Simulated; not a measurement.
# λ, α²F and ρ(T) of Cu3Au (Pm-3m), part 2 of 4

The plan: relax Cu3Au (Pm-3m), check its phonons, and, if the lattice is stable, compute its Eliashberg function and ρ(T).

DFT PBE, scalar-relativistic, plane waves, PAW.

So far. Step 2 (Relaxation): The largest force is now zero by symmetry and the largest stress component 0.029 GPa, small enough for phonons. The relaxed cell has a = 3.783 Å (conventional setting).

### Step 3. Lattice stability: q 2×2×2, k 4×4×4

Before any scattering is computed, the phonons show whether the structure is a minimum.

File input.yaml:

```yaml
crystal:
  lattice:
    - [3.7833695764, 0.0, 0.0]
    - [0.0, 3.7833695764, 0.0]
    - [0.0, 0.0, 3.7833695764]
  atoms:
    - { symbol: Cu, position: [0.0, 0.5, 0.5] }
    - { symbol: Cu, position: [0.5, 0.0, 0.5] }
    - { symbol: Cu, position: [0.5, 0.5, 0.0] }
    - { symbol: Au, position: [0.0, 0.0, 0.0] }
kpoints:
  mp_grid: { grid: [4, 4, 4] }
hamiltonian:
  xc: pbe
scf:
  occupations: { method: methfessel_paxton, width: 0.2 }
output:
  eigenvalues: true
phonons:
  method: dfpt
  qmesh: [2, 2, 2]
  temperatures: { t_max: 1000, t_step: 50 }
  qpath:
    path:
      - [[0.0, 0.0, 0.0], [0.0, 0.5, 0.0], [0.5, 0.5, 0.0], [0.0, 0.0, 0.0], [0.5, 0.5, 0.5], [0.0, 0.5, 0.0]]
      - [[0.5, 0.5, 0.5], [0.5, 0.5, 0.0]]
    npoints: 10
```

Started as:

```sh
$ dft run input.yaml --threads 4 --pin off --max-ram 10240MiB --backend cpu --events-out ev --progress --plain --runs-dir out
```

Numbers of over 12 decimals in the logs are rounded to 6 here.

The program printed:

```text
[...]
Crystal: 4 atoms, lattice volume = 54.155 Å³
Basis set: ecut = 420 eV, 1021 PW (Γ), exchange–correlation on 54×54×54 points (8 copies of the dense FFT grid, shifted against one another)
Bands: 46, of which v1, the nominal top of the filled ones, is band 38 counted from 1 (37 counted from 0)
Symmetry: 48 space group operations
k-points: 10 of 64
[...]
SCF iter   1: F=—  HF=-33024.980928 eV  |F-HF|=—  |Δ(HF+E_count)|=         —  Δρ=2.47e-3  dr2=2.03e-3  ethr=1.77e-3  ⟨swp⟩=6.3  Hψ=1563  notcnv=0  defer=2
[...]
SCF iter  11: F=-33024.981403 eV  HF=-33024.981403 eV  |F-HF|=0.00e0  |Δ(HF+E_count)|=    0.00e0  S|Δr|=    0.00e0  Δρ=6.13e-8  dr2=1.59e-12  ethr=1.00e-12  ⟨swp⟩=8.9  Hψ=2219  notcnv=0
SCF 1 converged in 11 iterations: F = -33024.981403 eV  dr2 = 1.59e-12
[...]
SCF iter   1: F=—  HF=-33024.981403 eV  |F-HF|=—  |Δ(HF+E_count)|=         —  Δρ=3.57e-7  dr2=2.82e-11  ethr=5.79e-9  ⟨swp⟩=3.4  Hψ=2907  notcnv=0
eigensolver tolerance schedule: the retry pair's looser diagonalisation over-reported the residual by 155950.29 of it (diagonalisation noise at 0.41 of the residual, at the tolerance the schedule requests for it); recorded, not acted on — ethr = c·dr2/N_el stays at c = 1.0e-1
[...]
SCF iter   2: F=—  HF=-33024.981403 eV  |F-HF|=—  |Δ(HF+E_count)|=   2.65e-9  S|Δr|=    0.00e0  Δρ=3.36e-7  dr2=3.06e-11  ethr=1.00e-12  ⟨swp⟩=3.0  Hψ=1077  notcnv=0
SCF iter   3: F=-33024.981403 eV  HF=-33024.981403 eV  |F-HF|=7.28e-12  |Δ(HF+E_count)|=  7.28e-12  S|Δr|=    0.00e0  Δρ=1.74e-7  dr2=8.12e-12  ethr=1.00e-12  ⟨swp⟩=3.6  Hψ=1476  notcnv=0
SCF 2 converged in 3 iterations: F = -33024.981403 eV  dr2 = 8.12e-12
phonons: the bands overlap, so this run is a metal and interpolates without the dipole-dipole term. If the crystal is really an insulator or semiconductor, its LO-TO splitting is missing
NSCF: frozen V_eff on 10 k-points
[...]
DFPT response loops at q = (0, 0, 0) (fractional): preconditioner auto → Kerker (q_TF=auto, 2.887 Å⁻¹) (partly filled bands, converged f_vac=0.000); β = 1.00, the filter's whole step (`scf.mixing.beta` (0.50) is not read by the response loops under this deck's `scf.mixing.preconditioner`; to damp them name `kerker` or `kerker_dos`, under which they read `scf.mixing.beta`, and type it under 1.00, their step now; both keys bind the ground state too); Broyden in place of MSR1
[...]
SCF converged after 11 iterations
Stability not checked: this state was not tested for a lower state beside it, because cold or Methfessel-Paxton smearing, or corrected tetrahedra, fill the levels in a way that the test cannot read (fill_not_monotonic; see scf.lower_state_search)
Free energy (F): -33024.981403 eV
[...]
Internal energy: -33024.974646 eV  (E = F + TS)
E sigma→0 (E₀):  -33024.979714 eV
Entropy (-TS):   -0.006757 eV (-1.689 meV/atom)
Fermi energy:    17.466262 eV
[...]
--- Band table (eV; the first three rows and the last of 10) ---
  k-point 0: bands = [... 34 lower, 16.0322, 16.0322, 16.0322, 18.6739, 18.6739, 18.6739, 23.2135, 24.6701, ... 4 higher]
  k-point 1: bands = [... 34 lower, 15.7100, 15.9251, 16.0062, 16.0318, 20.3753, 20.3753, 23.9296, 24.4652, ... 4 higher]
  k-point 2: bands = [... 34 lower, 15.4570, 15.5442, 15.9254, 16.0314, 23.0952, 23.0952, 23.8319, 23.8319, ... 4 higher]
  k-point 9: bands = [... 34 lower, 15.8353, 15.8353, 16.4097, 16.4151, 16.4151, 16.4151, 19.7575, 21.3614, ... 4 higher]
--- Phonons (Γ-DFPT): 3 representative perturbations + reference (Σ response iterations 11) ---
  ASR residual: 8.773e-5 → 0.000e0 eV/Å²; symmetrization residual: 1.888e-5 eV/Å²
  ASR residual per site (eV/Å²): 6.87e-5 6.87e-5 6.87e-5 8.77e-5
  Γ frequencies (cm⁻¹): 0.00 0.00 0.00 116.51 116.51 116.51 163.91 163.91 163.91 205.92 205.92 205.92
--- Phonons (arbitrary-q DFPT): 4 irreducible q on the 2×2×2 mesh ---
  q = [0.0000, 0.0000, 0.0000] (star 1, of the zone-centre solve; hermiticity 4.25e-6, symmetrization 2.61e-12): -0.00 0.00 0.00 116.51 116.51 116.51 163.91 163.91 163.91 205.92 205.92 205.92
  q = [0.0000, 0.0000, -0.5000] (star 3, 7 solved perturbations in 171 linear systems a pass and spin channel, the states on 27 of 64 k-point pairs; hermiticity 2.98e-6, symmetrization 2.66e-12): 79.12 79.12 102.05 105.03 105.03 124.31 169.20 173.51 173.51 173.83 181.64 181.64
[...]
sum rule: each row above includes the acoustic sum rule's correction from the zone centre's row sums; it moved no ω² by more than (0.54 cm⁻¹)²
  mesh force constants: q→R imaginary residual 1.81e-17; ASR residual 8.773e-5 → 0.000e0 eV/Å²; symmetrization residual 7.105e-15 eV/Å²
  interpolated dispersion: 62 rows × 12 modes
  density of states and harmonic sums: on the 16×16×16 q-mesh, interpolated from the force constants of a 2×2×2 supercell (no non-analytic term)
  largest difference from the sums on the solved wave vectors: F 9.48e-2 eV, S 1.27e-4 and C_V 3.23e-5 eV/K
  zero-point energy: 0.101347 eV/cell   skipped modes (ω ≤ 0): 3   left out of the sums: 6.10e-5 of the cell's modes: C_V's classical limit lies that fraction below 3 k_B per atom; for a crystal, a wire or a layer, F and S can be off by more, and a phonons.interpolated_qmesh denser along its periods is the remedy for the sampling
```

Wall time 29 s (4 threads of Intel Xeon 6975P-C (Granite Rapids), shared host); peak memory 0.73 GiB.

The column dr2 measures how far the density is from self-consistency, as an energy; F and HF (Harris–Foulkes) agree once it is small.

This step gave:

- zero point energy: 0.1013 eV/cell
- share of imaginary modes in the plain interpolation between solved wavevectors: 0
- highest frequency, solved or plainly interpolated: 220.1 cm⁻¹
- Debye temperature (second moment): 268 K

Solved on the 2×2×2 mesh alone; all other wavevectors are interpolated. The phonon branches at the labelled points (cm⁻¹):

```
    point  branch 1  branch 2  branch 3  branch 4  branch 9  branch 10  branch 11  branch 12
        Γ         0         0         0       116       164        206        206        206
  halfway        50        50        77       111       167        195        197        197
        X        79        79       102       105       174        174        182        182
  halfway        77        85        90        92       174        181        182        195
        M        75        75        76       106       164        189        189        200
  halfway        50        70        97        99       173        189        194        194
        Γ         0         0         0       116       164        206        206        206
  halfway        62        62        97        97       159        190        201        201
        R        72        72        72        83       177        220        220        220
  halfway        74        83        87        92       159        196        199        207
        X        79        79       102       105       174        174        182        182
jump to R        72        72        72        83       177        220        220        220
  halfway        75        75        80        89       168        208        208        211
        M        75        75        76       106       164        189        189        200
```

Lowest modes at the softest wavevector of the mesh. Modes at q = (0.500, 0.500, 0.500), with each element's share of the kinetic energy:

```
mode  frequency (cm⁻¹)  Cu %  Au %
   1              72.1    21    79
   2              72.1    21    79
   3              72.1    21    79
   4              82.6   100     0
   5              82.6   100     0
   6             137.7   100     0
```

Displacements in mode 2 (72.1 cm⁻¹), the largest set to 1, in the home cell:
```
Cu1  0.00 -0.16  0.64
Cu2 -0.16  0.00  0.41
Cu3  0.64  0.41  0.00
Au4  0.65  1.00 -0.26
```

Displacements in mode 6 (137.7 cm⁻¹), the largest set to 1, in the home cell:
```
Cu1  0.00 -0.16 -1.00
Cu2  0.16  0.00 -0.05
Cu3  1.00  0.05  0.00
Au4  0.00  0.00  0.00
```

Among the solved wavevectors the lowest mode, translations apart, is 72.1 cm⁻¹, so these are real on this k mesh.

### Step 4. Resistivity: q 2×2×2, k 4×4×4, scattering 8×8×8

A first run on coarse meshes.

Edit input.yaml of step 3 so:

```diff
@@ -27 +27,6 @@
     npoints: 10
+  electrical_resistivity:
+    mesh: [8, 8, 8]
+    temperatures: [20.0, 50.0, 77.0, 100.0, 150.0, 200.0, 300.0, 400.0, 600.0, 800.0]
+  superconductivity: { mesh: [8, 8, 8], eliashberg_equations: false }
+  electron_occupations: "off"
```

The program printed:

```text
[...]
Crystal: 4 atoms, lattice volume = 54.155 Å³
Basis set: ecut = 420 eV, 1021 PW (Γ), exchange–correlation on 54×54×54 points (8 copies of the dense FFT grid, shifted against one another)
Bands: 46, of which v1, the nominal top of the filled ones, is band 38 counted from 1 (37 counted from 0)
Symmetry: 48 space group operations
k-points: 10 of 64
[...]
SCF iter   1: F=—  HF=-33024.980928 eV  |F-HF|=—  |Δ(HF+E_count)|=         —  Δρ=2.47e-3  dr2=2.03e-3  ethr=1.77e-3  ⟨swp⟩=6.3  Hψ=1563  notcnv=0  defer=2
[...]
SCF iter  11: F=-33024.981403 eV  HF=-33024.981403 eV  |F-HF|=0.00e0  |Δ(HF+E_count)|=    0.00e0  S|Δr|=    0.00e0  Δρ=6.13e-8  dr2=1.59e-12  ethr=1.00e-12  ⟨swp⟩=8.9  Hψ=2219  notcnv=0
SCF 1 converged in 11 iterations: F = -33024.981403 eV  dr2 = 1.59e-12
[...]
SCF iter   3: F=-33024.981403 eV  HF=-33024.981403 eV  |F-HF|=7.28e-12  |Δ(HF+E_count)|=  7.28e-12  S|Δr|=    0.00e0  Δρ=1.74e-7  dr2=8.12e-12  ethr=1.00e-12  ⟨swp⟩=3.6  Hψ=1476  notcnv=0
SCF 2 converged in 3 iterations: F = -33024.981403 eV  dr2 = 8.12e-12
[...]
SCF iter   1: F=—  HF=-33024.980928 eV  |F-HF|=—  |Δ(HF+E_count)|=         —  Δρ=2.47e-3  dr2=2.03e-3  ethr=1.77e-3  ⟨swp⟩=6.3  Hψ=1563  notcnv=0  defer=2
[...]
SCF iter  11: F=-33024.981403 eV  HF=-33024.981403 eV  |F-HF|=0.00e0  |Δ(HF+E_count)|=    0.00e0  S|Δr|=    0.00e0  Δρ=6.14e-8  dr2=1.62e-12  ethr=1.00e-12  ⟨swp⟩=2.6  Hψ=933  notcnv=0
SCF 3 converged in 11 iterations: F = -33024.981403 eV  dr2 = 1.62e-12
[...]
SCF converged after 11 iterations
[...]
Free energy (F): -33024.981403 eV
[...]
Internal energy: -33024.974646 eV  (E = F + TS)
E sigma→0 (E₀):  -33024.979714 eV
Entropy (-TS):   -0.006757 eV (-1.689 meV/atom)
Fermi energy:    17.466262 eV
[...]
--- Band table (eV; the first three rows and the last of 10) ---
  k-point 0: bands = [... 34 lower, 16.0322, 16.0322, 16.0322, 18.6739, 18.6739, 18.6739, 23.2135, 24.6701, ... 4 higher]
  k-point 1: bands = [... 34 lower, 15.7100, 15.9251, 16.0062, 16.0318, 20.3753, 20.3753, 23.9296, 24.4652, ... 4 higher]
  k-point 2: bands = [... 34 lower, 15.4570, 15.5442, 15.9254, 16.0314, 23.0952, 23.0952, 23.8319, 23.8319, ... 4 higher]
  k-point 9: bands = [... 34 lower, 15.8353, 15.8353, 16.4097, 16.4151, 16.4151, 16.4151, 19.7575, 21.3614, ... 4 higher]
[...]
ASR residual: 3.727e-5 → 0.000e0 eV/Å²; symmetrization residual: 3.764e-7 eV/Å²
  ASR residual per site (eV/Å²): 3.73e-5 3.73e-5 3.73e-5 1.15e-5
[...]
--- Phonons (arbitrary-q DFPT): 4 irreducible q on the 2×2×2 mesh ---
[...]
interpolated dispersion: 62 rows × 12 modes
[...]
--- Electrical resistivity: potentials and phonons of a 2×2×2 supercell ---
  scattering by harmonic phonons alone, with no dipole-dipole term; scattering by other electrons, impurities, surfaces and spin disorder is left out, and so is spin–orbit coupling
  the resistivity is that of a variational response, whose dependence on the energy is improved iteratively
  at the Fermi level of each mesh (of a tensor a third of its trace):
           mesh   spin    states/(eV spin)  plasma energy (eV)         λ      λ_tr    ħω_log (meV)
          8×8×8                     0.7272              5.2737    0.1750    0.1963          13.854
          4×4×4                     0.6111              3.6512    0.1628    0.1860          14.049
  resistivity on the deck's mesh, µΩ·cm:
     T (K)       trace/3  mesh converged            xx            yy            zz    lowest order   relaxation time
     20.00     1.9988e-2              no     1.9988e-2     1.9988e-2     1.9988e-2       3.8047e-2         2.2031e-2
     50.00     5.0713e-1              no     5.0713e-1     5.0713e-1     5.0713e-1       6.3532e-1         5.0573e-1
     77.00      1.3021e0              no      1.3021e0      1.3021e0      1.3021e0        1.4656e0          1.2915e0
    100.00      2.0324e0              no      2.0324e0      2.0324e0      2.0324e0        2.2038e0          2.0176e0
    150.00      3.5700e0              no      3.5700e0      3.5700e0      3.5700e0        3.7654e0          3.5514e0
    200.00      5.0221e0              no      5.0221e0      5.0221e0      5.0221e0        5.2597e0          5.0008e0
    300.00      7.7740e0              no      7.7740e0      7.7740e0      7.7740e0        8.1231e0          7.7471e0
    400.00      1.0394e1              no      1.0394e1      1.0394e1      1.0394e1        1.0890e1          1.0366e1
    600.00      1.5309e1              no      1.5309e1      1.5309e1      1.5309e1        1.6244e1          1.5298e1
    800.00      1.9842e1              no      1.9842e1      1.9842e1      1.9842e1        2.1400e1          1.9872e1
  mean free path at 20 K (of a tensor a third of its trace): 10794 nm by what each carries, 6908 by the Fermi surface alone
[...]
the resistivity times a path that all electrons share, by the Fermi surface of the deck's mesh alone (a third of the trace): 1.381e-15 Ω·m²
  not converged in the mesh (λ; λ_tr; the resistivity at 20 K by 76.43 %; the resistivity at 50 K by 101.98 %; the resistivity at 77 K by 100.27 %; the resistivity at 100 K by 99.91 %; the resistivity at 150 K by 100.14 %; the resistivity at 200 K by 100.77 %; the resistivity at 300 K by 102.51 %; the resistivity at 400 K by 104.66 %; the resistivity at 600 K by 109.66 %; the resistivity at 800 K by 115.19 %): betwee [...]
  vibrations of 8 cells: unjudged by the run; compare a larger repeat
  the changes of the potential over all sites missed a rigid shift's by 0.00 % (the site terms' by 0.01 %)
  between the force constants' wavevectors the phonons are obtained by Fourier interpolation alone: phonons.electron_occupations is off
--- Superconductivity: potentials and phonons of a 2×2×2 supercell ---
  pairing by harmonic phonons, in the closed forms alone; spin fluctuations are left out, and so is spin–orbit coupling
           mesh         λ    ħω_log (meV)  μ* declared at (meV)
          8×8×8    0.1750          13.854               15.956
          4×4×4    0.1628          14.049               15.894
  λ by the species' shares of the modes' patterns: Cu 0.1238, Au 0.0512
  transition temperature on the deck's mesh (K), isotropic and anisotropic, restricted to the Fermi surface (FSR) and over the full bandwidth (FBW), and the last with the density of states resolved in a narrower window:
        μ*   McMillan   Allen–Dynes      iso. FSR      iso. FBW    aniso. FSR    aniso. FBW  narrow window
      0.08      0.000         0.000             -             -             -             -              -
      0.10      0.000         0.000             -             -             -             -              -
      0.12      0.000         0.000             -             -             -             -              -
      0.13      0.000         0.000             -             -             -             -              -
      0.14      0.000         0.000             -             -             -             -              -
      0.16          -             -             -             -             -             -              -
      0.20          -             -             -             -             -             -              -
  not judged without the Eliashberg equations: between neighbouring meshes, the two finest first, λ moves by 6.96 %
  vibrations of 8 cells: unjudged by the run; compare a larger repeat
[...]
```

It took 59 s on 4 threads; peak memory 0.9 GiB; 3.4 min of CPU time.

This step gave:

| Property | Result |
| --- | --- |
| resistivity at 300 K | 7.774 μΩ cm |
| coupling constant λ | 0.175 |
| density of states at the Fermi level | 0.7272 states/eV a spin and cell |
| log mean phonon energy ħω_log | 13.85 meV |
| transport coupling constant λ_tr | 0.1963, 0.1963, 0.1963 (xx, yy, zz) |
| Drude plasma energy | 5.274, 5.274, 5.274 eV (xx, yy, zz) |
| resistivity times mean free path | 13.81, 13.81, 13.81 × 10⁻¹⁶ Ω m² (xx, yy, zz) |
| second-moment phonon energy ħω₂ | 15.96 meV |

The Eliashberg function α²F has structure finer than the step of the table below, so its rows give means over 1 meV, whole bins alone (the curve runs from 0.107 to 27.2 meV). Peaks (meV: height): α²F 9.1: 0.0962, 12.0: 0.170, 13.5: 0.0963, 17.6: 0.0858, 18.9: 0.115, 20.4: 0.166, 24.4: 0.139; α²F tr 9.1: 0.132, 12.0: 0.180, 13.5: 0.116, 17.6: 0.0917, 18.9: 0.124, 20.4: 0.193, 24.4: 0.155.

The Eliashberg function α²F by phonon energy; means over each step:

```
phonon energy (meV)      α²F   α²F tr
                  1        0        0
                  2   9.7e-5   7.4e-5
                  3   8.9e-4   7.7e-4
                  4  0.00234  0.00211
                  5  0.00404  0.00385
                  6  0.00748  0.00779
                  7   0.0118   0.0133
                  8   0.0229   0.0285
                  9   0.0668   0.0880
                 10   0.0558   0.0705
                 11   0.0776   0.0974
                 12    0.130    0.140
                 13   0.0793   0.0917
                 14   0.0654   0.0757
                 15   0.0350   0.0291
                 16   0.0303   0.0215
                 17   0.0462   0.0441
                 18   0.0617   0.0692
                 19   0.0839   0.0932
                 20    0.112    0.126
                 21    0.109    0.123
                 22   0.0180   0.0171
                 23   0.0700   0.0662
                 24    0.117    0.122
                 25   0.0750   0.0823
                 26   0.0229   0.0280
```

Resistivity, by row:

```
T (K)  ρ_xx (μΩ cm)     ρ_yy     ρ_zz  ρ by Ziman's lowest order, mean  ρ by relaxation times, mean  within 2 % of the coarser mesh
   20       0.01999  0.01999  0.01999                          0.03805                      0.02203                              no
   50        0.5071   0.5071   0.5071                           0.6353                       0.5057                              no
   77         1.302    1.302    1.302                            1.466                        1.291                              no
  100         2.032    2.032    2.032                            2.204                        2.018                              no
  150          3.57     3.57     3.57                            3.765                        3.551                              no
  200         5.022    5.022    5.022                             5.26                        5.001                              no
  300         7.774    7.774    7.774                            8.123                        7.747                              no
  400         10.39    10.39    10.39                            10.89                        10.37                              no
  600         15.31    15.31    15.31                            16.24                         15.3                              no
  800         19.84    19.84    19.84                             21.4                        19.87                              no
```

By its own test the run is not converged in the mesh. λ = 0.175 and 7.77 μΩ cm at 300 K. The run's own test puts 103 % between its two finest meshes on the component of the resistivity at 300 K that moves most, so it is not converged.

(Part 2 of 4 ends here.)

[Logs are printed without paths, hosts, clocks, repeated set-up lines and the standing remarks that a program may print on its own settings, such as how far it seeks lower states.]

[Hosts, paths, dates, database ids (printed as entryN), source tags and the programs' standing remarks are cut or masked in the printed files.]
